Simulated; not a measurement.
# The substitutional impurity Ge_Mg in MgF2 (P4_2/mnm) at charge 0, part 2 of 2

One charge state (0) of a substitutional impurity in MgF2 (P4_2/mnm), run in a cell of 72 host atoms with 1 Mg taken out and 1 Ge put in.

Plane-wave PAW DFT, PBEsol; relaxation and single points of a defect supercell.

So far: Set-up; Relaxation, PBEsol.

**3. Single point on the relaxed structure**

Level of this step: plane-wave PAW DFT, PBEsol; single point of a neutral defect supercell on the structure relaxed with PBEsol; PAW set soft_1.

Defect states can disperse in a cell of this size, so the energy is taken again at a 2×2×2 shifted mesh, on the relaxed structure. This run also reports how far each state near the gap is spread.

The sampling is now a 2×2×2 shifted mesh.

Input file q0.point/input.yaml:

```yaml
crystal:
  checkpoint: "../q0.relax.run"
  host: checkpoint
basis:
  ecutwfc: 420
  xc_grid: 2
hamiltonian:
  xc: pbesol
  pseudopotentials: { kind: paw, paw: { folder: soft_1 }, xc_functional: pbe }
kpoints:
  mp_grid: { grid: [2, 2, 2], shift: [0.5, 0.5, 0.5] }
scf:
  occupations: { method: fermi_dirac, width: 0.01 }
  max_iter: 60
output:
  forces: true
  eigenvalues: true
  charged_corrections:
    epsilon: [2.03, 2.03, 2.06]
    static_epsilon: [5.73, 5.73, 4.84]
    defect_position: [0.5, 0.5, 0.666667]
  eigenstates: { localisation: true }
  populations: true
  band_densities: [{ bands: [v1, v1] }, { bands: [c1, c1] }]
  write_density: true
  write_potential: true
  volumetric_format: npy
  elf: true
checkpoint:
  read: "../q0.relax.run"
  write: "../q0.point.run"
  compress: false
  write_wavefunctions: false
  write_every: 100000
```

The run is started by

```sh
> dft run input.yaml --threads 4 --pin off --max-ram 15073MiB --backend cpu --events-out ev --progress --plain --runs-dir out
```

Numbers of over 12 decimals in the logs are rounded to 6 here.

Log:

```text
[...]
crystal.checkpoint: the structure is that of <dir>, a `relax` run, at its step 5: its result, under pbesol at a charge of 0 e; 72 atoms read, 0 with a starting moment; crystal.structure_sha256 for this input is
[...]
Crystal: 72 atoms, lattice volume = 791.292 Å³
Basis set: ecut = 420 eV, 15483 PW (Γ), exchange–correlation on 128×128×128 points (8 copies of the dense FFT grid, shifted against one another)
Bands: 362, of which v1, the nominal top of the filled ones, is band 290 counted from 1 (289 counted from 0)
Symmetry: 1 space group operations
[...]
k-points: 4 of 8 (time reversal used)
[...]
SCF iter   3: F=-86766.934787 eV  HF=-86766.934787 eV  |F-HF|=1.01e-7  |Δ(HF+E_count)|=   4.28e-7  Δρ=4.64e-6  dr2=5.50e-8  ethr=1.72e-11  ⟨swp⟩=12.2  Hψ=9615  notcnv=0
SCF 1 converged in 3 iterations: F = -86766.934787 eV  dr2 = 5.50e-8
[...]
SCF converged after 3 iterations
Free energy (F): -86766.934787 eV
[...]
Internal energy: -86766.934787 eV  (E = F + TS)
E sigma→0 (E₀):  -86766.934787 eV
Fermi energy:    7.208594 eV
[...]
--- Forces (eV/Å), atoms counted from 1 ---
  atom   1  Mg    -0.00173686     0.00485660    -0.00283669
  atom   2  Mg    -0.00058523     0.00154463     0.00296173
  [... 12 atoms left out ...]
  atom  15  F      0.00589648    -0.00109267    -0.00094464
  [... 12 atoms left out ...]
  atom  28  F     -0.00579911     0.00333341    -0.00393060
  [... 5 atoms left out ...]
  atom  34  F     -0.00423610     0.00495782     0.00382947
  [... 13 atoms left out ...]
  atom  48  F     -0.00144091    -0.00143781     0.01016557
  [... 2 atoms left out ...]
  atom  51  F     -0.00310219    -0.00124100     0.00023001
  [... 2 atoms left out ...]
  atom  54  F      0.00073779    -0.00185363    -0.01146506
  [... 1 atom left out ...]
  atom  56  Mg     0.00511355    -0.00618884    -0.00001403
  [... 5 atoms left out ...]
  atom  62  Mg     0.00835414    -0.00674390    -0.00011981
  [... 5 atoms left out ...]
  atom  68  Ge     0.00892452    -0.01214372    -0.00008327
  [... 2 atoms left out ...]
  atom  71  F      0.00289769    -0.00295253    -0.00034594
  [... 1 atom left out ...]
  max |Σ_I F_I| component: 2.64e-5 eV/Å
--- Band table (eV) ---
[...]
[... further k-points left out ...]
--- Löwdin populations: 72 sites ---
  site symbol       q [e]
     0     Mg      8.3444
     1     Mg      8.3438
  [... 12 atoms left out ...]
    14      F      7.6565
  [... 12 atoms left out ...]
    27      F      7.6642
  [... 5 atoms left out ...]
    33      F      7.6641
  [... 13 atoms left out ...]
    47      F      7.6661
  [... 2 atoms left out ...]
    50      F      7.7734
  [... 2 atoms left out ...]
    53      F      7.6659
  [... 1 atom left out ...]
    55     Mg      8.3453
  [... 5 atoms left out ...]
    61     Mg      8.3453
  [... 5 atoms left out ...]
    67     Ge     13.0611
  [... 2 atoms left out ...]
    70      F      7.6561
  [... 1 atom left out ...]
  spilling = 0.004220 (of n_electrons = 580.000000)
--- Band densities, each state counted as filled ---
  window                                       electrons  max residual (eV)  cut levels
  bands: [v1, v1]                               2.000000            8.5e-10           0
  bands: [c1, c1]                               2.000000             1.6e-4           0
```

The job ended after 84 s (4 threads of Arm Neoverse V1, shared host; peak memory 4.9 GiB; 5.5 min of CPU time).

The column dr2 measures how far the density is from self-consistency, as an energy; F and HF (Harris–Foulkes) agree once it is small.

Under PBEsol at a 2×2×2 shifted mesh the largest force component on this structure is 0.01 eV/Å.

States next to the filling edge at the first k-point, on the run's own zero (eigenstates.tsv). The participation number counts the atoms that a state is spread over, of 72; bands count from 0.

```csv
spin,band,energy (eV),occupation,participation,largest share on,share
both,284,1.953,2.00,32.3,F33,0.05
both,285,2.006,2.00,23.5,F59,0.10
both,286,2.023,2.00,32.9,F65,0.07
both,287,2.039,2.00,25.5,F39,0.06
both,288,2.230,2.00,43.4,F6,0.03
both,289,4.721,2.00,5.4,Ge68,0.36
both,290,9.814,0.00,4.7,Ge68,0.43
both,291,9.892,0.00,62.4,Ge68,0.05
both,292,10.485,0.00,9.5,Ge68,0.28
both,293,10.834,0.00,6.7,Ge68,0.35
both,294,11.303,0.00,52.1,Ge68,0.06
```

Under PBEsol at the first k-point of a 2×2×2 shifted mesh, the highest filled state is spread over 5 of 72 atoms, and the lowest empty one, 5.09 eV above it, is spread over 5 of 72 atoms.

Valence electrons by atom (Löwdin), nearest atoms first, with the excess over far atoms of the same element, which can also hold differences between inequivalent host sites (the log counts sites from 0):

```csv
atom,distance from the centre (Å),electrons,excess
Ge68,0.01,13.061,-
F71,2.13,7.656,-0.120
F15,2.14,7.657,-0.120
F34,2.18,7.664,-0.112
F28,2.19,7.664,-0.112
F54,2.20,7.666,-0.111
F48,2.20,7.666,-0.110
Mg56,3.11,8.345,0.001
```

Smooth density of the highest filled band in the ab plane at fractional z = 0.667, through the centre, with atoms of Mg and F and Ge within 0.45 Å of it.

Ten even steps from '_' (-0.60 Å⁻³) to '@' (0.54 Å⁻³), each cell a mean:
```
++++++++++++++++++++++++++++++++++++++++++++++++++++
++++++++++++++++++++++++++++++++++++++++++++++++++++
++++++++++++++++++++++++++++++++++++++++++++++++++++
++++++++++++++++++++++++++++++++++++++++++++++++++++
++++++++++++++++++++++++++++++++++++++++++++++++++++
++++++++++++++++++++++++++++++++++++++++++++++++++++
++++++++++++++++++++++++++++++++++****++++++++++++++
++++++++++++++++++++++++++++++++######++++++++++++++
++++++++++++++++++++++++++++++++%%%%++++++++++++++++
++++++++++++++++++++++++****++++++++++++++++++++++++
++++++++++++++++++++++**********++++++++++++++++++++
++++++++++++++++++++****--__++**++++++++++++++++++++
++++++++++++++++++++++**++--****++++++++++++++++++++
++++++++++++++++++++++++********++++++++++++++++++++
++++++++++++++++**##++++++++++++++++++++++++++++++++
++++++++++++++++##@@**++++++++++++++++++++++++++++++
++++++++++++++**##++++++++++++++++++++++++++++++++++
++++++++++++++++++++++++++++++++++++++++++++++++++++
++++++++++++++++++++++++++++++++++++++++++++++++++++
++++++++++++++++++++++++++++++++++++++++++++++++++++
++++++++++++++++++++++++++++++++++++++++++++++++++++
++++++++++++++++++++++++++++++++++++++++++++++++++++
++++++++++++++++++++++++++++++++++++++++++++++++++++
++++++++++++++++++++++++++++++++++++++++++++++++++++
```
Columns run along a (9.3 Å), rows up along b (9.3 Å). Atoms in or near the plane, at fractional coordinates: Mg at (0.00, 0.00), F at (0.34, 0.34), F at (0.15, 0.15), Mg at (0.00, 0.50), F at (0.35, 0.85), F at (0.15, 0.65), Mg at (0.50, 0.00), F at (0.85, 0.35), F at (0.65, 0.15), Ge at (0.50, 0.50), F at (0.85, 0.85), F at (0.66, 0.66).

Smooth density of the lowest empty band in the ab plane at fractional z = 0.667, through the centre, with atoms of Mg and F and Ge within 0.45 Å of it.

Ten steps, logarithmic in the rise over the least value, from '0' (0.00 Å⁻³) to '9' (0.26 Å⁻³), each cell a mean:
```
00000001111000001000000000
00000000000000000000000000
00000000010000000000012100
00011100353000000000012100
00011100352011000000000000
00000000011222101100000000
01000001234443204510000000
11014302455665316752000000
11015413567887512663000001
11002114578998511220000000
00000024679997345321000000
00000124578877687642110000
00000112456657898753100000
00000000123268998753100000
10000013530368987642143001
10000015763257776542164111
00000001473135554431021011
00000000231023332111000000
00000000000011102200000000
00011000000001015520011000
00022000000000003200010000
00001000000000000100000000
00000000000000001111000000
00000000011000001110000000
```
Columns run along a (9.3 Å), rows up along b (9.3 Å). Atoms in or near the plane, at fractional coordinates: Mg at (0.00, 0.00), F at (0.34, 0.34), F at (0.15, 0.15), Mg at (0.00, 0.50), F at (0.35, 0.85), F at (0.15, 0.65), Mg at (0.50, 0.00), F at (0.85, 0.35), F at (0.65, 0.15), Ge at (0.50, 0.50), F at (0.85, 0.85), F at (0.66, 0.66).

ELF in the ab plane at fractional z = 0.667, through the centre, with atoms of Mg and F and Ge within 0.45 Å of it. It is the smooth field of the valence electrons, not physical close to the nuclei.

Ten even steps from '_' (0.01) to '@' (0.80), each cell a mean:
```
----__________..----....------__________..====....--
::__________::**%%@@##::..::..________..**@@@@%%::..
____________==@@@@@@@@##..____________==@@@@%%@@%%::
____________++@@%%**@@@@--____________==@@%%##@@@@==
____________--%%@@@@@@%%--________..__..##@@@@@@%%--
____::++++::..--##%%##==______--****==..::**####==__
__--##@@@@%%--__..::..______::%%@@@@@@**........____
__**@@@@%%@@##::____________--@@@@##@@%%--__________
__++@@%%##@@%%::______..--::::##@@%%@@%%--__________
__::##@@@@@@**..____::++**++--==##@@@@**..__________
--::::**##**::____..==**++==++==::====::________..--
..--..__....______::++++==**==**--..____________::--
----__________......--++==++++**==..____::----....--
::..________::**##**----++++**++::____::**@@@@##::..
____________++@@@@@@%%----++==::______++@@@@@@@@##..
__________..##@@%%##@@**......________++@@%%##@@%%--
____________++@@@@@@@@**..____________--%%@@@@@@##::
____::====....++%%@@##--______--++++::..--##%%##--__
__==##@@@@##::..::--..______==%%@@@@%%--__..::..____
..**@@@@%%@@**..__________..**@@%%%%@@##::__________
..**@@%%##@@##::____________**@@%%##@@%%::__________
__::%%@@@@@@**..____________..##@@@@@@**..__________
--::::**##**::________..----::..**##++::________..--
..--..__..____________::::..--____..____________::--
```
Columns run along a (9.3 Å), rows up along b (9.3 Å). Atoms in or near the plane, at fractional coordinates: Mg at (0.00, 0.00), F at (0.34, 0.34), F at (0.15, 0.15), Mg at (0.00, 0.50), F at (0.35, 0.85), F at (0.15, 0.65), Mg at (0.50, 0.00), F at (0.85, 0.35), F at (0.65, 0.15), Ge at (0.50, 0.50), F at (0.85, 0.85), F at (0.66, 0.66).

**4. Results**

```json
{
 "charge": "0",
 "total moment": "none, the run has no spin polarisation",
 "energy gained in the first finished relaxation of this state as set up": "2.15 eV, from the randomly displaced start",
 "largest displacement from the ideal sites": "0.21 Å",
 "neighbours of Ge68": "F 2.13, F 2.14, F 2.19, F 2.19, F 2.20, F 2.20 Å",
 "move of Ge68 off its site": "0.01 Å",
 "highest filled state at the first k-point": "spread over 5 of 72 atoms",
 "lowest empty state at the first k-point": "5.09 eV above it, spread over 5 of 72 atoms"
}
```

**Reading.** At charge 0 the cell relaxes by 2.15 eV from its start (a figure that depends in part on that start) in its first finished relaxation; after the last one (PBEsol) atoms stand up to 0.21 Å from the ideal sites; at the first k-point the highest filled state is spread over 5 of 72 atoms and the lowest empty one lies 5.09 eV above it. place-levels (PBEsol) holds charge 0 at 0 μB, and puts (+1/0) at 2.53 eV (no change of the lowest state) and (0/−1) at 7.40 eV above the valence top, with a gap of 6.89 eV. The energy fell by 2.149 eV from the randomly displaced start; against the sites as typed, F54 ends farthest off, by 0.21 Å, once the mean shift is taken out. What this leaves open: PBEsol makes the gap too small and tends to spread out bound carriers.

[Logs are printed without paths, hosts, clocks, repeated set-up lines and the standing remarks that a program may print on its own settings, such as how far it seeks lower states.]

[Hosts, paths, dates, database ids (printed as entryN), source tags and the programs' standing remarks are cut or masked in the printed files.]

[A defect's name tells the site on which it was built; relaxed atoms can leave that site.]

[For some hosts the program warned that the k-mesh of the response run may be too coarse for force constants and the static dielectric constant; such warnings are not shown here.]
